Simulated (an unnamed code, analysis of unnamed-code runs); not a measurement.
## K2PdCl4 (P4/mmm), nudged elastic band: K_i hop between interstitial places (q = +1)

Aim: the barrier of one jump in K2PdCl4 (P4/mmm) at charge +1: K_i hop between interstitial places. The model is a cell of 42 host atoms with 1 K put in; K is the atom that moves.

Program: the unnamed code. Level of theory: plane-wave PAW DFT, PBEsol; nudged elastic band between two relaxed defect structures at fixed charge in a uniform background. Results are calculated unless marked as measured.

## (1) Set-up

The cell holds 43 atoms: 13 K, 6 Pd and 24 Cl. Its edges and angles: a = 9.890 Å, b = 9.890 Å, c = 12.264 Å, α = 90.0°, β = 90.0°, γ = 90.0°. It derives from K2PdCl4 (space group P4/mmm). Nearest the centre at fractional (0.083, 0.967, 0.167): K43 at 0.88 Å, Pd19 at 2.23 Å, Pd5 at 2.23 Å, Cl23 at 2.54 Å, Cl9 at 2.54 Å, K1 at 2.71 Å, Cl21 at 2.95 Å, Cl7 at 2.95 Å. The cell carries charge +1.

The cell's shortest repeat is 9.9 Å.

## (2) Relaxation of the start point, charge +1

A barrier is counted from a minimum, so both ends are relaxed first. Small random displacements break the symmetry of the ideal sites, so that the defect can distort if it gains by it. The charge of +1 is set by the electron count, and a uniform background keeps the cell neutral.

Input file qp1.start/input.yaml:

```yaml
crystal:
  lattice:
    - [6.99361511, 6.99361511, 0.0]
    - [-6.99361511, 6.99361511, 0.0]
    - [0.0, 0.0, 12.26437635]
  atoms:
    - { symbol: K, position: [0.25, 0.75, 0.16666667] }
    - { symbol: K, position: [0.75, 0.25, 0.16666667] }
    - { symbol: K, position: [0.25, 0.25, 0.16666667] }
    - { symbol: K, position: [0.75, 0.75, 0.16666667] }
    - { symbol: Pd, position: [0.0, 0.0, 0.0] }
    - { symbol: Pd, position: [0.5, 0.5, 0.0] }
    - { symbol: Cl, position: [0.0, 0.76809166, 0.0] }
    - { symbol: Cl, position: [0.5, 0.26809166, 0.0] }
    - { symbol: Cl, position: [0.23190834, 0.0, 0.0] }
    - { symbol: Cl, position: [0.73190834, 0.5, 0.0] }
    - { symbol: Cl, position: [0.26809166, 0.5, 0.0] }
    - { symbol: Cl, position: [0.76809166, 0.0, 0.0] }
    - { symbol: Cl, position: [0.0, 0.23190834, 0.0] }
    - { symbol: Cl, position: [0.5, 0.73190834, 0.0] }
    - { symbol: K, position: [0.25, 0.75, 0.5] }
    - { symbol: K, position: [0.75, 0.25, 0.5] }
    - { symbol: K, position: [0.25, 0.25, 0.5] }
    - { symbol: K, position: [0.75, 0.75, 0.5] }
    - { symbol: Pd, position: [0.0, 0.0, 0.33333333] }
    - { symbol: Pd, position: [0.5, 0.5, 0.33333333] }
    - { symbol: Cl, position: [0.0, 0.76809166, 0.33333333] }
    - { symbol: Cl, position: [0.5, 0.26809166, 0.33333333] }
    - { symbol: Cl, position: [0.23190834, 0.0, 0.33333333] }
    - { symbol: Cl, position: [0.73190834, 0.5, 0.33333333] }
    - { symbol: Cl, position: [0.26809166, 0.5, 0.33333333] }
    - { symbol: Cl, position: [0.76809166, 0.0, 0.33333333] }
    - { symbol: Cl, position: [0.0, 0.23190834, 0.33333333] }
    - { symbol: Cl, position: [0.5, 0.73190834, 0.33333333] }
    - { symbol: K, position: [0.25, 0.75, 0.83333333] }
    - { symbol: K, position: [0.75, 0.25, 0.83333333] }
    - { symbol: K, position: [0.25, 0.25, 0.83333333] }
    - { symbol: K, position: [0.75, 0.75, 0.83333333] }
    - { symbol: Pd, position: [0.0, 0.0, 0.66666667] }
    - { symbol: Pd, position: [0.5, 0.5, 0.66666667] }
    - { symbol: Cl, position: [0.0, 0.76809166, 0.66666667] }
    - { symbol: Cl, position: [0.5, 0.26809166, 0.66666667] }
    - { symbol: Cl, position: [0.23190834, 0.0, 0.66666667] }
    - { symbol: Cl, position: [0.73190834, 0.5, 0.66666667] }
    - { symbol: Cl, position: [0.26809166, 0.5, 0.66666667] }
    - { symbol: Cl, position: [0.76809166, 0.0, 0.66666667] }
    - { symbol: Cl, position: [0.0, 0.23190834, 0.66666667] }
    - { symbol: Cl, position: [0.5, 0.73190834, 0.66666667] }
    - { symbol: K, position: [0.116112, 0.049668, 0.166667] }
total_charge: 1
basis:
  ecutwfc: 420
  xc_grid: 2
hamiltonian:
  xc: pbesol
kpoints:
  mp_grid: { grid: [1, 1, 1] }
scf:
  occupations: { method: fixed }
  max_iter: 100
output:
  forces: true
relax:
  f_tol: 0.02
  max_steps: 70
  random_displacement: { amplitude: 0.03, seed: 2931 }
```

On the command line:

```
$ dft run input.yaml --threads 4 --pin off --max-ram 7536MiB --backend cpu --events-out ev --progress --plain --runs-dir out
```

Numbers of over 12 decimals in the logs are rounded to 6 here.

The log of the run:

```text
[... repeated set-up lines and file paths are left out, and long positions are rounded to six places ...]
The last accepted step is kept in <dir> (removed where the run ends without a failure and the disk answers)
Engine: dft, aarch64-unknown-linux-gnu
Pseudopotentials: kind: paw
Pseudopotential: K, paw, valence charge 9, recommended cutoff 420 eV (normal), K.paw
Pseudopotential: Pd, paw, valence charge 18, recommended cutoff 420 eV (normal), Pd.paw
Pseudopotential: Cl, paw, valence charge 7, recommended cutoff 420 eV (normal), Cl.paw
Functional definition: PBEsol
  exchange = pbesol_x
  correlation = pbesol_c
Crystal: 43 atoms, lattice volume = 1199.717 Å³
Basis set: ecut = 420 eV, 23469 PW (Γ), exchange–correlation on 144×144×180 points (8 copies of the dense FFT grid, shifted against one another)
Bands: 239, of which v1, the nominal top of the filled ones, is band 196 counted from 1 (195 counted from 0)
Symmetry: 1 space group operations
k-points: 1
Non-local potential: K, projectors of the file, l = 0: 3, l = 1: 2, l = 2: 2
Non-local potential: Pd, projectors of the file, l = 0: 2, l = 1: 2, l = 2: 2, l = 3: 1
Non-local potential: Cl, projectors of the file, l = 0: 2, l = 1: 2, l = 2: 2
PAW form: soft (Blöchl's): semilocal exchange-correlation on the pseudo side does not see the compensation charge
PAW frozen core: K, regenerated for the run's functional, and the local potential with it (the file was generated under x = pbe(κ = 0.804, μ = 0.219515), c = pbe(β = 0.066725))
PAW frozen core: Pd, regenerated for the run's functional, and the local potential with it (the file was generated under x = pbe(κ = 0.804, μ = 0.219515), c = pbe(β = 0.066725))
PAW frozen core: Cl, regenerated for the run's functional, and the local potential with it (the file was generated under x = pbe(κ = 0.804, μ = 0.219515), c = pbe(β = 0.066725))
PAW one-centre angular grid: K, 110 points (default); XC on 64 Gauss nodes
PAW one-centre angular grid: Pd, 590 points (default); XC on 64 Gauss nodes
PAW one-centre angular grid: Cl, 110 points (default); XC on 64 Gauss nodes
Initial density: superposition of atomic densities (neutral atoms scaled as one to the charged cell's electrons: chi_scale 0, normalization atom), corrected by the library's trained network
Initial wavefunctions: pseudopotential atomic-orbital guess
Functional: x = pbesol(κ = 0.804, μ = 0.123457), c = pbesol(β = 0.046)
SCF iter   1: F=—  HF=-86667.043941 eV  |F-HF|=—  |Δ(HF+E_count)|=         —  Δρ=7.11e-3  dr2=1.33e0  ethr=1.77e-3  ⟨swp⟩=4.0  Hψ=876  notcnv=0  defer=37
preconditioner: auto → Resta (q_TF=auto, 2.264 Å⁻¹)  ε∞=3.3  [insulator: Δε(μ)=1.279 eV  Ē_g=12.496 eV  n_scr=244 (ndim 8)  ℏωp=19.1 eV  f_vac=0.142  ε∞_Penn≈3.3]
SCF iter   2: F=—  HF=-86666.812731 eV  |F-HF|=—  |Δ(HF+E_count)|=   2.31e-1  Δρ=4.38e-3  dr2=2.60e-1  ethr=3.39e-4  ⟨swp⟩=3.0  Hψ=354  notcnv=0  defer=41
SCF iter   3: F=—  HF=-86666.768431 eV  |F-HF|=—  |Δ(HF+E_count)|=   4.43e-2  Δρ=1.20e-3  dr2=4.76e-2  ethr=6.63e-5  ⟨swp⟩=2.0  Hψ=382  notcnv=0  defer=41
SCF iter   4: F=—  HF=-86666.758617 eV  |F-HF|=—  |Δ(HF+E_count)|=   9.81e-3  Δρ=4.30e-4  dr2=7.71e-3  ethr=1.21e-5  ⟨swp⟩=2.0  Hψ=298  notcnv=0  defer=41
SCF iter   5: F=—  HF=-86666.759679 eV  |F-HF|=—  |Δ(HF+E_count)|=   1.06e-3  Δρ=1.41e-4  dr2=5.64e-4  ethr=1.97e-6  ⟨swp⟩=2.0  Hψ=360  notcnv=0  defer=41
SCF iter   6: F=—  HF=-86666.759902 eV  |F-HF|=—  |Δ(HF+E_count)|=   2.24e-4  Δρ=1.67e-4  dr2=4.41e-4  ethr=1.44e-7  ⟨swp⟩=2.0  Hψ=395  notcnv=0  defer=41
SCF iter   7: F=—  HF=-86666.759837 eV  |F-HF|=—  |Δ(HF+E_count)|=   6.50e-5  Δρ=3.80e-5  dr2=2.49e-5  ethr=1.13e-7  ⟨swp⟩=2.0  Hψ=394  notcnv=0  defer=41
SCF iter   8: F=-86666.759843 eV  HF=-86666.759842 eV  |F-HF|=1.02e-6  |Δ(HF+E_count)|=   4.78e-6  Δρ=1.01e-5  dr2=2.27e-6  ethr=2.55e-9  ⟨swp⟩=4.0  Hψ=722  notcnv=0
SCF 1 converged in 8 iterations: F = -86666.759843 eV  dr2 = 2.27e-6
  greatest PAW one-centre occupation: 0.999 electrons in one spin orbital (limit 2), on the Pd atom at site 4 (counted from 0), in its partial waves of l = 0
relax step   1: F+E_penalty+E_count = -86666.75984321 eV  Δ(F+E_penalty+E_count) = +0.000e0 eV  max|allowed force component| = 3.386e0 eV/Å  Δτ_max = 0.0000 Å  (8 SCF iters, dr2 threshold 1.00e-5 eV, accepted)
[... the SCF cycles and remarks between the steps are left out from here to the last step ...]
relax step   2: F+E_penalty+E_count = -86668.71850442 eV  Δ(F+E_penalty+E_count) = -1.959e0 eV  max|allowed force component| = 1.657e0 eV/Å  Δτ_max = 0.1948 Å  (6 SCF iters, dr2 threshold 1.00e-4 eV, accepted)
relax step   3: F+E_penalty+E_count = -86669.66383501 eV  Δ(F+E_penalty+E_count) = -9.453e-1 eV  max|allowed force component| = 7.110e-1 eV/Å  Δτ_max = 0.1949 Å  (7 SCF iters, dr2 threshold 1.00e-4 eV, accepted)
relax step   4: F+E_penalty+E_count = -86670.01362067 eV  Δ(F+E_penalty+E_count) = -3.498e-1 eV  max|allowed force component| = 2.349e-1 eV/Å  Δτ_max = 0.1990 Å  (6 SCF iters, dr2 threshold 9.31e-5 eV, accepted)
relax step   5: F+E_penalty+E_count = -86670.05485402 eV  Δ(F+E_penalty+E_count) = -4.123e-2 eV  max|allowed force component| = 5.498e-2 eV/Å  Δτ_max = 0.2000 Å  (7 SCF iters, dr2 threshold 6.02e-6 eV, accepted)
relax step   6: F+E_penalty+E_count = -86670.06344618 eV  Δ(F+E_penalty+E_count) = -8.592e-3 eV  max|allowed force component| = 4.339e-2 eV/Å  Δτ_max = 0.1556 Å  (9 SCF iters, accepted)
relax step   7: F+E_penalty+E_count = -86670.07213206 eV  Δ(F+E_penalty+E_count) = -8.686e-3 eV  max|allowed force component| = 3.507e-2 eV/Å  Δτ_max = 0.2000 Å  (9 SCF iters, accepted)
relax step   8: F+E_penalty+E_count = -86670.07590902 eV  Δ(F+E_penalty+E_count) = -3.777e-3 eV  max|allowed force component| = 1.551e-2 eV/Å  Δτ_max = 0.0963 Å  (7 SCF iters, dr2 threshold 7.66e-7 eV, accepted)
relax step   9: F+E_penalty+E_count = -86670.07590913 eV  Δ(F+E_penalty+E_count) = -1.117e-7 eV  max|allowed force component| = 1.555e-2 eV/Å  Δτ_max = 0.0000 Å  (2 SCF iters, accepted)
relax step  10: F+E_penalty+E_count = -86670.07787938 eV  Δ(F+E_penalty+E_count) = -1.970e-3 eV  max|allowed force component| = 3.968e-2 eV/Å  Δτ_max = 0.1952 Å  (9 SCF iters, accepted)
relax step  11: F+E_penalty+E_count = -86670.07922281 eV  Δ(F+E_penalty+E_count) = -1.343e-3 eV  max|allowed force component| = 3.947e-2 eV/Å  Δτ_max = 0.0695 Å  (7 SCF iters, dr2 threshold 1.57e-6 eV, accepted)
relax step  12: F+E_penalty+E_count = -86670.07978912 eV  Δ(F+E_penalty+E_count) = -5.663e-4 eV  max|allowed force component| = 1.915e-2 eV/Å  Δτ_max = 0.0310 Å  (6 SCF iters, dr2 threshold 1.54e-6 eV, accepted)
relax step  13: F+E_penalty+E_count = -86670.07978961 eV  Δ(F+E_penalty+E_count) = -4.919e-7 eV  max|allowed force component| = 1.905e-2 eV/Å  Δτ_max = 0.0000 Å  (4 SCF iters, accepted)
SCF iter   1: F=—  HF=-86670.081546 eV  |F-HF|=—  |Δ(HF+E_count)|=         —  Δρ=1.18e-3  dr2=1.07e-2  ethr=2.91e-5  ⟨swp⟩=4.0  Hψ=490  notcnv=0  defer=39
SCF iter   2: F=—  HF=-86670.078575 eV  |F-HF|=—  |Δ(HF+E_count)|=   2.97e-3  Δρ=5.19e-4  dr2=1.38e-3  ethr=2.73e-6  ⟨swp⟩=2.0  Hψ=435  notcnv=0  defer=39
SCF iter   3: F=—  HF=-86670.078306 eV  |F-HF|=—  |Δ(HF+E_count)|=   2.69e-4  Δρ=1.71e-4  dr2=2.61e-4  ethr=3.52e-7  ⟨swp⟩=2.0  Hψ=387  notcnv=0  defer=39
SCF iter   4: F=—  HF=-86670.078285 eV  |F-HF|=—  |Δ(HF+E_count)|=   2.09e-5  Δρ=8.32e-5  dr2=7.79e-5  ethr=6.66e-8  ⟨swp⟩=2.0  Hψ=398  notcnv=0  defer=37
SCF iter   5: F=—  HF=-86670.080151 eV  |F-HF|=—  |Δ(HF+E_count)|=   1.87e-3  Δρ=2.93e-5  dr2=1.08e-5  ethr=1.99e-8  ⟨swp⟩=2.0  Hψ=284  notcnv=0  defer=37
SCF iter   6: F=—  HF=-86670.080150 eV  |F-HF|=—  |Δ(HF+E_count)|=   1.06e-7  Δρ=6.33e-6  dr2=5.47e-7  ethr=2.76e-9  ⟨swp⟩=2.0  Hψ=332  notcnv=0  defer=37
SCF iter   7: F=-86670.080151 eV  HF=-86670.080151 eV  |F-HF|=1.21e-8  |Δ(HF+E_count)|=   1.47e-7  Δρ=9.58e-7  dr2=1.59e-8  ethr=2.55e-11  ⟨swp⟩=4.0  Hψ=765  notcnv=0
SCF 14 converged in 7 iterations: F = -86670.080151 eV  dr2 = 1.59e-8
relax step  14: F+E_penalty+E_count = -86670.08015066 eV  Δ(F+E_penalty+E_count) = -3.610e-4 eV  max|allowed force component| = 6.835e-3 eV/Å  Δτ_max = 0.0285 Å  (7 SCF iters, accepted)
SCF converged after 7 iterations
Free energy (F): -86670.080151 eV
Harris-Foulkes:  -86670.080151 eV  (|F-HF|=1.21e-8)
Internal energy: -86670.080151 eV  (E = F + TS)
E sigma→0 (E₀):  -86670.080151 eV
Fermi energy:    3.098390 eV
--- Per-component energies (eV) ---
  E_band       = -4305.449182
  E_kinetic    = 10246.110896
  E_local      = -40862.886196  (includes V_loc(G=0)·N_el)
  E_nonlocal   = 2189.181754
  E_hartree    = 16358.194530
  E_xc         = -5278.645469
  E_vxc        = -6299.727297  (∫ρ·V_xc dr)
  E_paw        = -47416.057528  (= ΣΔE_a)
  E_vpaw       = -2294.521080  (= ΣTr[D̂ρ^β])
  E_aug_tail   = 0.003396  (compensation charges beyond the density's cutoff)
  E_ewald      = -21911.081557
  E_core_change = 5.100022  (= ΣΔE_core)
  E_smearing   = -0.000000  (= −TS)
  E_closure    = 0.000000  (closes the sum)
  E_deformation_potential = 10.499187  (in the stress; not in F)
  Σ components = -86670.080151   (vs F -86670.080151, Δ=0.00e0)
--- Forces (eV/Å), atoms counted from 1 ---
  atom   1  K      0.00056122    -0.00015461    -0.00015551
  atom   2  K     -0.00117151    -0.00055583     0.00009522
  atom   3  K     -0.00193443    -0.00196141     0.00260495
  [... 1 atom left out ...]
  atom   5  Pd     0.00026448     0.00649718    -0.00221478
  [... 1 atom left out ...]
  atom   7  Cl     0.00223316    -0.00308978     0.00089819
  [... 1 atom left out ...]
  atom   9  Cl    -0.00194305    -0.00119925     0.00284002
  [... 9 atoms left out ...]
  atom  19  Pd    -0.00009947     0.00683482     0.00186443
  [... 1 atom left out ...]
  atom  21  Cl     0.00220889    -0.00294055    -0.00092154
  [... 1 atom left out ...]
  atom  23  Cl    -0.00293245    -0.00081323    -0.00433672
  [... 3 atoms left out ...]
  atom  27  Cl     0.00426244     0.00128079    -0.00562406
  [... 15 atoms left out ...]
  atom  43  K      0.00113539    -0.00126372     0.00415632
  max |Σ_I F_I| component: 1.33e-5 eV/Å
--- Relaxed structure (14 steps of the walk, 14 accepted, 0 SCFs on fresh bases) ---
  F+E_penalty+E_count = -86670.08015066 eV   max|allowed force component| = 6.835e-3 eV/Å
  atoms:
    - { symbol: K, position: [0.247375, 0.745098, 0.166794] }
    - { symbol: K, position: [0.746631, 0.245873, 0.166774] }
    - { symbol: K, position: [0.353286, 0.349563, 0.166777] }
    [... 1 atom left out ...]
    - { symbol: Pd, position: [-0.008746, -0.010052, -0.020133] }
    [... 1 atom left out ...]
    - { symbol: Cl, position: [-0.005206, 0.760437, -0.003124] }
    [... 1 atom left out ...]
    - { symbol: Cl, position: [0.224918, -0.011973, -0.023293] }
    [... 9 atoms left out ...]
    - { symbol: Pd, position: [-0.008712, -0.010012, 0.353603] }
    [... 1 atom left out ...]
    - { symbol: Cl, position: [-0.005195, 0.760467, 0.336664] }
    [... 1 atom left out ...]
    - { symbol: Cl, position: [0.224947, -0.011932, 0.356745] }
    [... 3 atoms left out ...]
    - { symbol: Cl, position: [-0.011444, 0.223602, 0.357508] }
    [... 15 atoms left out ...]
    - { symbol: K, position: [0.136582, 0.137299, 0.166653] }
```

Run time: 61 s. Hardware: 4 threads of Arm Neoverse V2, shared host; peak memory 1.2 GiB.

Step by step:

```
step  energy less that of the first step (eV)  largest force component (eV/Å)
   1                                   0.0000                          3.3855
   2                                  -1.9587                          1.6565
   3                                  -2.9040                          0.7110
   4                                  -3.2538                          0.2349
   5                                  -3.2950                          0.0550
   6                                  -3.3036                          0.0434
   7                                  -3.3123                          0.0351
   8                                  -3.3161                          0.0155
   9                                  -3.3161                          0.0156
  10                                  -3.3180                          0.0397
  11                                  -3.3194                          0.0395
  12                                  -3.3199                          0.0191
  13                                  -3.3199                          0.0190
  14                                  -3.3203                          0.0068
```

The atoms that moved most (Å, from the sites as typed, ahead of the random displacement, the mean shift of all atoms taken out):

```
atom      dx      dy      dz  length
  K3   0.026   1.417   0.000   1.417
 K43  -0.469   0.754  -0.001   0.888
Cl13  -0.022  -0.141  -0.296   0.329
Cl27  -0.022  -0.140   0.295   0.328
 Cl9   0.035  -0.135  -0.287   0.319
Cl23   0.035  -0.134   0.286   0.318
Cl22   0.044   0.037   0.282   0.288
 Cl8   0.044   0.036  -0.282   0.287
```

Neighbours of K43 at the end:

```
atom  distance (Å)
Cl13         2.889
Cl27         2.890
 Cl9         2.893
Cl23         2.894
  K3         3.000
 Pd5         3.072
Pd19         3.073
  K2         4.004
  K1         4.031
```

This step gave:

```
free energy                                                                                       : -86670.0802 eV
largest move from the ideal geometry of this structure, a common shift of the far atoms taken out : 1.455 Å
```

The relaxation gained 3.320 eV and ended with a largest force component of 0.0068 eV/Å.

(Part 1 of 3 ends here.)

[Logs are printed without paths, hosts, clocks, repeated set-up lines and the standing remarks that a program may print on its own settings, such as how far it seeks lower states.]

[Hosts, paths, dates, database ids (printed as entryN), source tags and the programs' standing remarks are cut or masked in the printed files.]
